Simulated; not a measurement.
# Mo_Si in SiO2 (P3_121), charge 0

One charge state (0) of a substitutional impurity in SiO2 (P3_121), run in a cell of 72 host atoms with 1 Si taken out and 1 Mo put in.

Calculated with an electronic-structure code; plane-wave PAW DFT, r2SCAN; relaxation and single points of a defect supercell.

### Step 1. Set-up

The cell holds 72 atoms: 23 Si, 48 O and 1 Mo. Its edges and angles: a = 9.842 Å, b = 9.842 Å, c = 10.833 Å, α = 90.0°, β = 90.0°, γ = 120.0°. It derives from SiO2 (space group P3_121). Nearest the centre at fractional (0.266, 0.266, 0.500): Mo10 at 0.00 Å, O9 at 1.61 Å, O14 at 1.61 Å, O16 at 1.62 Å, O4 at 1.62 Å, Si30 at 3.06 Å, Si38 at 3.06 Å, Si12 at 3.06 Å.

Screening for the image-charge correction: ε∞ = (2.49, 2.49, 2.52), ε0 = (4.64, 4.64, 4.86), computed on the host (DFPT, PBEsol, on the r2SCAN cell), and a cell off the functional's own equilibrium shifts the ionic part.

The cell's shortest repeat is 9.8 Å.

### Step 2. Relaxation, r2SCAN

Random displacements of about 0.05 Å break the site symmetry at the start, so that the relaxation can reach a distorted minimum if there is one. Forces are taken at one point at (¼, ¼, ¼).

q0.relax/input.yaml reads:

```yaml
crystal:
  lattice:
    - [9.84220413, 0.0, 0.0]
    - [-4.92110207, 8.52359881, 0.0]
    - [0.0, 0.0, 10.83306953]
  atoms:
    - { symbol: Si, position: [0.26551436, 0.26551436, 0.0] }
    - { symbol: Si, position: [0.0, 0.23448564, 0.33333333] }
    - { symbol: Si, position: [0.23448564, 0.0, 0.16666667] }
    - { symbol: O, position: [0.13451903, 0.2066065, 0.39229212] }
    - { symbol: O, position: [0.2933935, 0.42791253, 0.05895878] }
    - { symbol: O, position: [0.07208747, 0.36548097, 0.22562545] }
    - { symbol: O, position: [0.2066065, 0.13451903, 0.10770788] }
    - { symbol: O, position: [0.36548097, 0.07208747, 0.27437455] }
    - { symbol: O, position: [0.42791253, 0.2933935, 0.44104122] }
    - { symbol: Mo, position: [0.26551436, 0.26551436, 0.5] }
    - { symbol: Si, position: [0.0, 0.23448564, 0.83333333] }
    - { symbol: Si, position: [0.23448564, 0.0, 0.66666667] }
    - { symbol: O, position: [0.13451903, 0.2066065, 0.89229212] }
    - { symbol: O, position: [0.2933935, 0.42791253, 0.55895878] }
    - { symbol: O, position: [0.07208747, 0.36548097, 0.72562545] }
    - { symbol: O, position: [0.2066065, 0.13451903, 0.60770788] }
    - { symbol: O, position: [0.36548097, 0.07208747, 0.77437455] }
    - { symbol: O, position: [0.42791253, 0.2933935, 0.94104122] }
    - { symbol: Si, position: [0.26551436, 0.76551436, 0.0] }
    - { symbol: Si, position: [0.0, 0.73448564, 0.33333333] }
    - { symbol: Si, position: [0.23448564, 0.5, 0.16666667] }
    - { symbol: O, position: [0.13451903, 0.7066065, 0.39229212] }
    - { symbol: O, position: [0.2933935, 0.92791253, 0.05895878] }
    - { symbol: O, position: [0.07208747, 0.86548097, 0.22562545] }
    - { symbol: O, position: [0.2066065, 0.63451903, 0.10770788] }
    - { symbol: O, position: [0.36548097, 0.57208747, 0.27437455] }
    - { symbol: O, position: [0.42791253, 0.7933935, 0.44104122] }
    - { symbol: Si, position: [0.26551436, 0.76551436, 0.5] }
    - { symbol: Si, position: [0.0, 0.73448564, 0.83333333] }
    - { symbol: Si, position: [0.23448564, 0.5, 0.66666667] }
    - { symbol: O, position: [0.13451903, 0.7066065, 0.89229212] }
    - { symbol: O, position: [0.2933935, 0.92791253, 0.55895878] }
    - { symbol: O, position: [0.07208747, 0.86548097, 0.72562545] }
    - { symbol: O, position: [0.2066065, 0.63451903, 0.60770788] }
    - { symbol: O, position: [0.36548097, 0.57208747, 0.77437455] }
    - { symbol: O, position: [0.42791253, 0.7933935, 0.94104122] }
    - { symbol: Si, position: [0.76551436, 0.26551436, 0.0] }
    - { symbol: Si, position: [0.5, 0.23448564, 0.33333333] }
    - { symbol: Si, position: [0.73448564, 0.0, 0.16666667] }
    - { symbol: O, position: [0.63451903, 0.2066065, 0.39229212] }
    - { symbol: O, position: [0.7933935, 0.42791253, 0.05895878] }
    - { symbol: O, position: [0.57208747, 0.36548097, 0.22562545] }
    - { symbol: O, position: [0.7066065, 0.13451903, 0.10770788] }
    - { symbol: O, position: [0.86548097, 0.07208747, 0.27437455] }
    - { symbol: O, position: [0.92791253, 0.2933935, 0.44104122] }
    - { symbol: Si, position: [0.76551436, 0.26551436, 0.5] }
    - { symbol: Si, position: [0.5, 0.23448564, 0.83333333] }
    - { symbol: Si, position: [0.73448564, 0.0, 0.66666667] }
    - { symbol: O, position: [0.63451903, 0.2066065, 0.89229212] }
    - { symbol: O, position: [0.7933935, 0.42791253, 0.55895878] }
    - { symbol: O, position: [0.57208747, 0.36548097, 0.72562545] }
    - { symbol: O, position: [0.7066065, 0.13451903, 0.60770788] }
    - { symbol: O, position: [0.86548097, 0.07208747, 0.77437455] }
    - { symbol: O, position: [0.92791253, 0.2933935, 0.94104122] }
    - { symbol: Si, position: [0.76551436, 0.76551436, 0.0] }
    - { symbol: Si, position: [0.5, 0.73448564, 0.33333333] }
    - { symbol: Si, position: [0.73448564, 0.5, 0.16666667] }
    - { symbol: O, position: [0.63451903, 0.7066065, 0.39229212] }
    - { symbol: O, position: [0.7933935, 0.92791253, 0.05895878] }
    - { symbol: O, position: [0.57208747, 0.86548097, 0.22562545] }
    - { symbol: O, position: [0.7066065, 0.63451903, 0.10770788] }
    - { symbol: O, position: [0.86548097, 0.57208747, 0.27437455] }
    - { symbol: O, position: [0.92791253, 0.7933935, 0.44104122] }
    - { symbol: Si, position: [0.76551436, 0.76551436, 0.5] }
    - { symbol: Si, position: [0.5, 0.73448564, 0.83333333] }
    - { symbol: Si, position: [0.73448564, 0.5, 0.66666667] }
    - { symbol: O, position: [0.63451903, 0.7066065, 0.89229212] }
    - { symbol: O, position: [0.7933935, 0.92791253, 0.55895878] }
    - { symbol: O, position: [0.57208747, 0.86548097, 0.72562545] }
    - { symbol: O, position: [0.7066065, 0.63451903, 0.60770788] }
    - { symbol: O, position: [0.86548097, 0.57208747, 0.77437455] }
    - { symbol: O, position: [0.92791253, 0.7933935, 0.94104122] }
  host:
    repeats: [2, 2, 2]
    atoms:
      - { symbol: Si, position: [0.53102872, 0.53102872, 0.0] }
      - { symbol: Si, position: [0.0, 0.46897128, 0.66666667] }
      # ... 7 more atoms of the perfect host
basis:
  ecutwfc: 500
  xc_grid: 2
hamiltonian:
  xc: r2scan
  pseudopotentials: { kind: paw, paw: { folder: soft_1 } }
kpoints:
  mp_grid: { grid: [1, 1, 1], shift: [0.25, 0.25, 0.25] }
scf:
  occupations: { method: fixed }
  max_iter: 60
output:
  forces: true
  charged_corrections:
    epsilon: [2.49, 2.49, 2.52]
    static_epsilon: [4.64, 4.64, 4.86]
    defect_position: [0.265514, 0.265514, 0.5]
relax:
  f_tol: 0.02
  max_steps: 80
  random_displacement: { amplitude: 0.05, seed: 4973 }
checkpoint:
  write: "../q0.relax.run"
  compress: false
  write_wavefunctions: true
  write_every: 100000
```

Launch:

```sh
$ dft run input.yaml --threads 4 --pin off --max-ram 15073MiB --backend cpu --events-out ev --progress --plain --runs-dir out
```

Numbers of over 12 decimals in the logs are rounded to 6 here.

Log:

```text
[... repeated set-up lines and file paths are left out, and long positions are rounded to six places ...]
Engine: dft, x86_64-unknown-linux-gnu
Pseudopotentials: kind: paw
Pseudopotential: Si, paw, valence charge 4, recommended cutoff 500 eV (meta_gga), soft_1/Si.paw
Pseudopotential: O, paw, valence charge 6, recommended cutoff 500 eV (meta_gga), soft_1/O.paw
Pseudopotential: Mo, paw, valence charge 14, recommended cutoff 500 eV (meta_gga), soft_1/Mo.paw
Functional definition: r2SCAN
  parameter k0 = 0.174
  parameter k1 = 0.065
  parameter a1 = 4.9479
  exchange = r2scan_x(k0 = k0, k1 = k1, a1 = a1)
  correlation = r2scan_c
Crystal: 72 atoms, lattice volume = 908.797 Å³
Basis set: ecut = 500 eV, 23025 PW (Γ), exchange–correlation on 144×144×160 points (8 copies of the dense FFT grid, shifted against one another)
Bands: 269, of which v1, the nominal top of the filled ones, is band 197 counted from 1 (196 counted from 0)
Symmetry: 1 space group operations
k-points: 1
Non-local potential: Si, projectors of the file, l = 0: 2, l = 1: 2, l = 2: 1
Non-local potential: O, projectors of the file, l = 0: 2, l = 1: 2, l = 2: 1
Non-local potential: Mo, projectors of the file, l = 0: 3, l = 1: 2, l = 2: 2, l = 3: 1
PAW form: soft (Blöchl's): semilocal exchange-correlation on the pseudo side does not see the compensation charge
PAW frozen core: Si, regenerated for the run's functional (the file was generated under x = pbe(κ = 0.804, μ = 0.219515), c = pbe(β = 0.066725))
PAW frozen core: O, regenerated for the run's functional (the file was generated under x = pbe(κ = 0.804, μ = 0.219515), c = pbe(β = 0.066725))
PAW frozen core: Mo, regenerated for the run's functional (the file was generated under x = pbe(κ = 0.804, μ = 0.219515), c = pbe(β = 0.066725))
PAW one-centre angular grid: Si, 302 points (default); XC on 160 Gauss nodes
PAW one-centre angular grid: O, 302 points (default); XC on 160 Gauss nodes
PAW one-centre angular grid: Mo, 590 points (default); XC on 160 Gauss nodes
Initial density: superposition of atomic densities (chi_scale 0.1, normalization cell, long waves kept (reshape's long-wave potential 0.22 eV rms))
Initial wavefunctions: pseudopotential atomic-orbital guess
Functional: x = r2scan, c = r2scan; τ floored in thin density (d = 2e-4 eV/Å³)
SCF iter   1: F=—  HF=-47066.223274 eV  |F-HF|=—  |Δ(HF+E_count)|=         —  Δρ=1.32e-1  dr2=1.44e2  dr2_τ=1.71e1  ethr=3.10e-3  ⟨swp⟩=6.0  Hψ=878  notcnv=0  defer=68
preconditioner: auto → Resta (q_TF=auto, 2.374 Å⁻¹)  ε∞=3.0  [insulator: Δε(μ)=0.116 eV  Ē_g=14.995 eV  n_scr=212 (ndim 8)  ℏωp=21.0 eV  f_vac=0.004  ε∞_Penn≈3.0]
SCF iter   2: F=—  HF=-47032.888314 eV  |F-HF|=—  |Δ(HF+E_count)|=    3.33e1  Δρ=4.86e-2  dr2=1.18e1  dr2_τ=3.12e0  ethr=3.10e-3  ⟨swp⟩=4.0  Hψ=635  notcnv=0  defer=70
[...]
SCF iter   8: F=—  HF=-47036.084758 eV  |F-HF|=—  |Δ(HF+E_count)|=   5.28e-2  Δρ=8.72e-3  dr2=3.18e-1  dr2_τ=3.53e-2  ethr=1.50e-4  ⟨swp⟩=2.0  Hψ=203  notcnv=0  defer=69
SCF iter   9: F=—  HF=-47036.150551 eV  |F-HF|=—  |Δ(HF+E_count)|=   6.58e-2  Δρ=1.45e-2  dr2=8.79e-1  dr2_τ=1.12e-1  ethr=8.07e-5  ⟨swp⟩=2.0  Hψ=401  notcnv=0  defer=70  recentre
SCF iter  10: F=—  HF=-47036.087339 eV  |F-HF|=—  |Δ(HF+E_count)|=   6.32e-2  Δρ=7.77e-3  dr2=2.42e-1  dr2_τ=2.70e-2  ethr=8.07e-5  ⟨swp⟩=2.0  Hψ=398  notcnv=0  defer=67
[...]
SCF 1 converged in 27 iterations: F = -47036.078508 eV  dr2 = 6.37e-7
[...]
relax step   1: F+E_penalty+E_count = -47036.07850807 eV  Δ(F+E_penalty+E_count) = +0.000e0 eV  max|allowed force component| = 1.359e1 eV/Å  Δτ_max = 0.0000 Å  (27 SCF iters, dr2 threshold 1.00e-5 eV, accepted)
[...]
Step failed. What follows is not a result of the run: it is the report of the last solve that finished, which converged after 27 SCF iterations.
Free energy (F): -47036.078508 eV
Harris-Foulkes:  -47036.078508 eV  (|F-HF|=3.03e-7)
Internal energy: -47036.078508 eV  (E = F + TS)
E sigma→0 (E₀):  -47036.078508 eV
Fermi energy:    8.962188 eV
--- Per-component energies (eV) ---
  E_band       = -2140.337774
  E_kinetic    = 9816.268049
  E_local      = -25699.857297  (includes V_loc(G=0)·N_el)
  E_nonlocal   = 3133.730464
  E_hartree    = 9535.755784
  E_xc         = -4845.142618
  E_vxc        = -6425.014601  (∫ρ·V_xc dr)
  E_paw        = -23122.190445  (= ΣΔE_a)
  E_vpaw       = -2440.407861  (= ΣTr[D̂ρ^β])
  E_aug_tail   = 0.013870  (compensation charges beyond the density's cutoff)
  E_vtau       = 403.414070  (kinetic-family band-sum trace: ∫τ·v_τ [+ j·A + Jᵃ·Aᵃ] dr)
  E_ewald      = -15851.143979
  E_core_change = -3.512336  (= ΣΔE_core)
  E_smearing   = -0.000000  (= −TS)
  E_closure    = -0.000000  (closes the sum)
  Σ components = -47036.078508   (vs F -47036.078508, Δ=0.00e0)
--- Forces (eV/Å), atoms counted from 1 ---
  atom   1  Si    -1.58417118    -1.52724983    -1.88867866
  atom   2  Si    -0.35672135    -1.53068762     0.32428080
  [... 1 atom left out ...]
  atom   4  O     -7.42299047    -2.89749939    -8.70699742
  [... 4 atoms left out ...]
  atom   9  O     13.59052603     1.70092856    -5.83556552
  atom  10  Mo    -2.86341797     1.91734971    -1.44825098
  [... 1 atom left out ...]
  atom  12  Si    -0.42535780    -2.95247815     3.28292655
  [... 1 atom left out ...]
  atom  14  O     -3.62797522     9.44069876     3.57291356
  [... 1 atom left out ...]
  atom  16  O      0.66684531    -9.53757840    10.26448996
  [... 13 atoms left out ...]
  atom  30  Si    -0.03144954     1.12122129     0.55842510
  [... 1 atom left out ...]
  atom  32  O     -0.28571246     0.85329633    -0.01717539
  [... 5 atoms left out ...]
  atom  38  Si    -1.55461332    -0.17221648    -1.14296032
  [... 34 atoms left out ...]
  max |Σ_I F_I| component: 2.57e-3 eV/Å
--- Band table (eV) ---
  k-point 0: bands = ["-56.8817", "-31.6413", "-31.2782", "-30.9659", [... 261 left out ...] "15.4316", "15.4658", "15.5237", "15.5717"]
End of that report.
Error: did not converge after 60 iterations: dr2 = 8.49e-4 (threshold 1.00e-4), under the density mixer `msr1`, which `scf.mixing.algorithm: auto` chose by the deck's other keys (type `scf.mixing.algorithm: msr1` to keep it); [...]
```

It took 79 s on 4 threads of Intel Xeon 6975P-C (Granite Rapids), shared host; peak memory 2 GiB.

No converged result was reached; the numbers in the log don't describe the system.

The program's message: “Error: did not converge after 60 iterations: dr2 = 8.49e-4 (threshold 1.00e-4), under the density mixer `msr1`, which `scf.mixing.algorithm: auto` chose by the deck's other keys (type `scf.mixing.algo …”

(Continued in part 2 of 3.)

[Logs are printed without paths, hosts, clocks, repeated set-up lines and the standing remarks that a program may print on its own settings, such as how far it seeks lower states.]

[Hosts, paths, dates, database ids (printed as entryN), source tags and the programs' standing remarks are cut or masked in the printed files.]

[A defect's name tells the site on which it was built; relaxed atoms can leave that site.]

[For some hosts the program warned that the k-mesh of the response run may be too coarse for force constants and the static dielectric constant; such warnings are not shown here.]
